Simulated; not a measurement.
## CdSe (P6_3mc): the host for defect calculations

Before any defect goes in: CdSe (P6_3mc) at rest, and how it screens a charge.

Main program and level: unnamed code; plane-wave PAW DFT, r2SCAN; relaxation of the host's cell and atoms; PAW set soft_1, in the first sound run; inputs show where later runs differ.

Most raw output is cut from this account.

### 1. The structure

Symmetry: P6_3mc, No. 186, hexagonal system. The conventional cell has a = 4.300 Å, b = 4.300 Å, c = 7.000 Å, α = 90.00°, β = 90.00°, γ = 120.00°. Nearest to Cd lie 4 Se at 2.63 Å. Nearest to Se lie 4 Cd at 2.63 Å. Farther neighbours and most contacts between anions are not listed.

### 2. Host cell relaxation

Cell and atoms are relaxed together, until forces and stress fall under their thresholds.

The input, cell/input.yaml:

```yaml
crystal:
  lattice:
    - [4.3, 0.0, 0.0]
    - [-2.15, 3.7239092, 0.0]
    - [0.0, 0.0, 7.0]
  atoms:
    - { symbol: Cd, position: [0.333333, 0.666667, 0.0] }
    - { symbol: Cd, position: [0.666667, 0.333333, 0.5] }
    - { symbol: Se, position: [0.333333, 0.666667, 0.376] }
    - { symbol: Se, position: [0.666667, 0.333333, 0.876] }
basis:
  ecutwfc: 500
  xc_grid: 2
hamiltonian:
  xc: r2scan
  pseudopotentials: { kind: paw, paw: { folder: soft_1 } }
kpoints:
  mp_grid: { grid: [8, 8, 4] }
scf:
  occupations: { method: fixed }
  max_iter: 100
relax:
  f_tol: 0.005
  max_steps: 60
  cell: {}
output:
  forces: true
  stress: true
checkpoint:
  write: "../cell.run"
  compress: false
  write_wavefunctions: false
  write_every: 100000
```

On the command line:

```
> dft run input.yaml --threads 32 --pin off --max-ram 56524MiB --backend cuda --events-out ev --progress --plain --runs-dir out --max-vram 78GiB
```

The job ended after 2.8 s (1 × NVIDIA GB200 with 32 threads of Arm Neoverse V2, shared host; peak memory 1.1 GiB).

Step by step:

```csv
step,energy less that of the first step (eV),largest force component (eV/Å),pressure (GPa),volume (Å³)
1,0.0000,0.0087,1.63,112.09
2,-0.0124,0.0010,-0.61,116.88
3,-0.0156,0.0006,-0.03,115.53
4*,-0.0168,0.0006,-0.03,115.53
```

Relaxation steps marked * repeat the geometry before them on a plane-wave basis chosen anew for their cell, so energy and pressure can jump there.

```csv
"conventional cell, symmetrised",before,after,change
a (Å),4.300,4.341,+1.0 %
b (Å),4.300,4.341,+1.0 %
c (Å),7.000,7.080,+1.1 %
volume (Å³/atom),28.02,28.88,+3.1 %
```

Final coordinates:

```xyz
4
Lattice="4.3409 0.0000 0.0000 -2.1704 3.7593 0.0000 0.0000 0.0000 7.0797" Properties=species:S:1:pos:R:3 pbc="T T T"
Cd    0.0000    2.5062    0.0004
Cd    2.1704    1.2531    3.5402
Se    0.0000    2.5062    2.6615
Se    2.1704    1.2531    6.2014
```

Numbers from this step:

- pressure: -0.03080 GPa

The relaxation ends with a largest force component of 5.9e-4 eV/Å and a pressure of -0.03 GPa.

### 3. Dielectric tensors of the host

The response to a uniform electric field gives the electronic dielectric tensor.

This step: plane-wave PAW DFPT, PBEsol; dielectric tensors, Born charges and zone-centre modes of the host; PAW set soft_1.

The input, eps/input.yaml:

```yaml
crystal:
  lattice:
    - [4.3408983867, 0.0, 0.0]
    - [-2.1704491933, 3.7593282781, 0.0]
    - [0.0, 0.0, 7.0796634709]
  atoms:
    - { symbol: Cd, position: [0.3333333333, 0.6666666667, 5.72239e-05] }
    - { symbol: Cd, position: [0.6666666667, 0.3333333333, 0.5000572239] }
    - { symbol: Se, position: [0.3333333333, 0.6666666667, 0.3759427761] }
    - { symbol: Se, position: [0.6666666667, 0.3333333333, 0.8759427761] }
basis:
  ecutwfc: 420
hamiltonian:
  xc: pbesol
  pseudopotentials: { kind: paw, paw: { folder: soft_1 }, xc_functional: pbe }
kpoints:
  mp_grid: { grid: [6, 6, 4] }
scf:
  occupations: { method: fixed }
  max_iter: 100
phonons:
  method: dfpt
  dielectric: true
  rigid_motions: translations
```

Wall time 17 s (1 × NVIDIA GB200 with 32 threads); peak memory 5.4 GiB.

Electronic dielectric tensor:

```
8.02 0.00 0.00
0.00 8.02 0.00
0.00 0.00 8.09
```

Static dielectric tensor:

```
11.43  0.00  0.00
 0.00 11.43  0.00
 0.00  0.00 12.09
```

The principal values of the electronic dielectric tensor are 8.02, 8.02 and 8.09. The principal values of the static dielectric tensor are 11.43, 11.43 and 12.09.

### 4. Primitive cell on a dense mesh

A dense mesh gives the host's converged energy, against which the supercell's sampling is tested.

This step: plane-wave PAW DFT, r2SCAN; single point of the host's primitive cell on a dense mesh; PAW set soft_1.

The input, dense/input.yaml:

```yaml
crystal:
  lattice:
    - [4.3408983867, 0.0, 0.0]
    - [-2.1704491933, 3.7593282781, 0.0]
    - [0.0, 0.0, 7.0796634709]
  atoms:
    - { symbol: Cd, position: [0.3333333333, 0.6666666667, 5.72239e-05] }
    - { symbol: Cd, position: [0.6666666667, 0.3333333333, 0.5000572239] }
    - { symbol: Se, position: [0.3333333333, 0.6666666667, 0.3759427761] }
    - { symbol: Se, position: [0.6666666667, 0.3333333333, 0.8759427761] }
basis:
  ecutwfc: 500
  xc_grid: 2
hamiltonian:
  xc: r2scan
  pseudopotentials: { kind: paw, paw: { folder: soft_1 } }
kpoints:
  mp_grid: { grid: [8, 8, 4] }
scf:
  occupations: { method: fermi_dirac, width: 0.01 }
  max_iter: 80
```

Elapsed: 1.1 s, on 1 × NVIDIA GB200 with 32 threads; peak memory 1 GiB.

### 5. Self-consistent run

This step: plane-wave PAW DFT, r2SCAN; single point of the defect-free supercell, a test of its k-points; PAW set soft_1.

System of this step: CdSe (P6_3mc). The cell holds 72 atoms: 36 Cd and 36 Se. Its edges and angles: a = 13.023 Å, b = 13.023 Å, c = 14.159 Å, α = 90.0°, β = 90.0°, γ = 120.0°.

The input, pristine.sampling/input.yaml:

```yaml
crystal:
  lattice:
    - [13.02269516, 0.0, 0.0]
    - [-6.51134758, 11.2779848343, 0.0]
    - [0.0, 0.0, 14.1593269417]
  atoms:
    - { symbol: Cd, position: [0.1111111111, 0.2222222222, 2.8612e-05] }
    - { symbol: Cd, position: [0.2222222222, 0.1111111111, 0.250028612] }
    - { symbol: Se, position: [0.1111111111, 0.2222222222, 0.187971388] }
    - { symbol: Se, position: [0.2222222222, 0.1111111111, 0.437971388] }
    - { symbol: Cd, position: [0.1111111111, 0.2222222222, 0.500028612] }
    - { symbol: Cd, position: [0.2222222222, 0.1111111111, 0.7500286119] }
    - { symbol: Se, position: [0.1111111111, 0.2222222222, 0.687971388] }
    - { symbol: Se, position: [0.2222222222, 0.1111111111, 0.937971388] }
[... 60 atom lines left out ...]
    - { symbol: Cd, position: [0.7777777778, 0.8888888889, 0.500028612] }
    - { symbol: Cd, position: [0.8888888889, 0.7777777778, 0.7500286119] }
    - { symbol: Se, position: [0.7777777778, 0.8888888889, 0.687971388] }
    - { symbol: Se, position: [0.8888888889, 0.7777777778, 0.937971388] }
basis:
  ecutwfc: 500
  xc_grid: 2
hamiltonian:
  xc: r2scan
  pseudopotentials: { kind: paw, paw: { folder: soft_1 } }
kpoints:
  mp_grid: { grid: [1, 1, 1], shift: [0.25, 0.25, 0.25] }
scf:
  occupations: { method: fermi_dirac, width: 0.01 }
  max_iter: 80
```

Run time: 2.1 s. Hardware: 1 × NVIDIA GB200 with 32 threads; peak memory 1.5 GiB.

Numbers from this step:

| Property | Result |
| --- | --- |
| energy over dense mesh | -0.01374 eV/atom |

### 6. Defect free supercell relaxed from its symmetric sites

This cell, the one that will hold the defects, is built from the relaxed host. Its coarser k-points can move the atoms a little, so it is relaxed from the symmetric sites, as the reference for the test of stability.

This step: plane-wave PAW DFT, r2SCAN; relaxation of the defect-free supercell from its symmetric sites; PAW set soft_1.

pristine.symmetric/input.yaml, as its differences from pristine.sampling/input.yaml of step 5:

```diff
@@ -89 +89,12 @@
   max_iter: 80
+output:
+  forces: true
+relax:
+  f_tol: 0.01
+  max_steps: 60
+  escape_saddle: false
+checkpoint:
+  write: "../pristine.symmetric.run"
+  compress: false
+  write_wavefunctions: false
+  write_every: 100000
```

It took 4.9 s on 1 × NVIDIA GB200 with 32 threads; peak memory 1.7 GiB.

Step by step:

```csv
step,energy less that of the first step (eV),largest force component (eV/Å)
1,0.0000,0.0176
2,-0.0034,0.0026
```

From the first step to the last the energy fell by 0.003 eV, and the largest move was 0.008 Å (Cd61 and 34 other atoms alike).

### 7. Defect free supercell relaxed from displaced atoms

This step: plane-wave PAW DFT, r2SCAN; relaxation of the defect-free supercell from random displacements, a test of the host's stability; PAW set soft_1.

pristine.rattled/input.yaml, as its differences from pristine.symmetric/input.yaml of step 6:

```diff
@@ -93,6 +93,6 @@
   f_tol: 0.01
-  max_steps: 60
-  escape_saddle: false
+  max_steps: 120
+  random_displacement: { amplitude: 0.08, seed: 5546 }
 checkpoint:
-  write: "../pristine.symmetric.run"
+  write: "../pristine.rattled.run"
   compress: false
```

It took 7.9 s on 1 × NVIDIA GB200 with 32 threads; peak memory 1.6 GiB.

Step by step:

```csv
step,energy less that of the first step (eV),largest force component (eV/Å)
1,0.0000,0.7940
2,-0.7437,0.7725
3,-1.1941,0.0275
4,-1.1941,0.0271
5,-1.1952,0.0085
```

The atoms that moved most (Å, from the sites as typed, ahead of the random displacement, the mean shift of all atoms taken out):

```csv
atom,dx,dy,dz,length
Cd25,-0.015,0.007,-0.005,0.017
Cd5,-0.012,0.010,-0.006,0.017
Cd9,-0.011,0.010,-0.006,0.016
Cd14,0.013,-0.009,0.000,0.016
Cd1,-0.013,0.008,0.002,0.015
Cd58,0.013,-0.004,-0.005,0.014
Cd21,-0.010,0.009,-0.003,0.014
Cd22,0.009,-0.007,-0.008,0.014
```

The relaxation ends 17 meV an atom lower than the displaced start, with a largest force component of 0.0085 eV/Å.

### 8. Summary of results

```
primitive cell vectors, lengths                                      : 4.341, 4.341, 7.080 Å
electronic dielectric constant                                       : principal values (8.02, 8.02, 8.09)
static dielectric constant                                           : principal values (11.43, 11.43, 12.09)
gap on the k-mesh of the response run (PBEsol)                       : 0.48 eV
supercell relaxed in its symmetry less the displaced and relaxed one : 0.000 eV
energy an atom at one point at (¼, ¼, ¼) less that on the dense mesh : -0.014 eV
```

In words: Step 7: The energy fell by 1.195 eV from the randomly displaced start; against the sites as typed, Cd25 ends farthest off, by 0.02 Å, once the mean shift is taken out. The displaced cell ends within 0.01 eV of the symmetric one relaxed in its symmetry, so no lower structure shows in this supercell. The k-mesh can miss the band edges, so this gap is an upper bound at this level. All at zero temperature.

[Logs are printed without paths, hosts, clocks, repeated set-up lines and the standing remarks that a program may print on its own settings, such as how far it seeks lower states.]

[Hosts, paths, dates, database ids (printed as entryN), source tags and the programs' standing remarks are cut or masked in the printed files.]

[Runs of the host that timed out are not shown.]

[For some hosts the program warned that the k-mesh of the response run may be too coarse for force constants and the static dielectric constant; such warnings are not always shown.]

[The program warned that the k-mesh of a response run behind this text may be too coarse: force constants, and the static dielectric constant and all else formed from them, are not shown converged.]
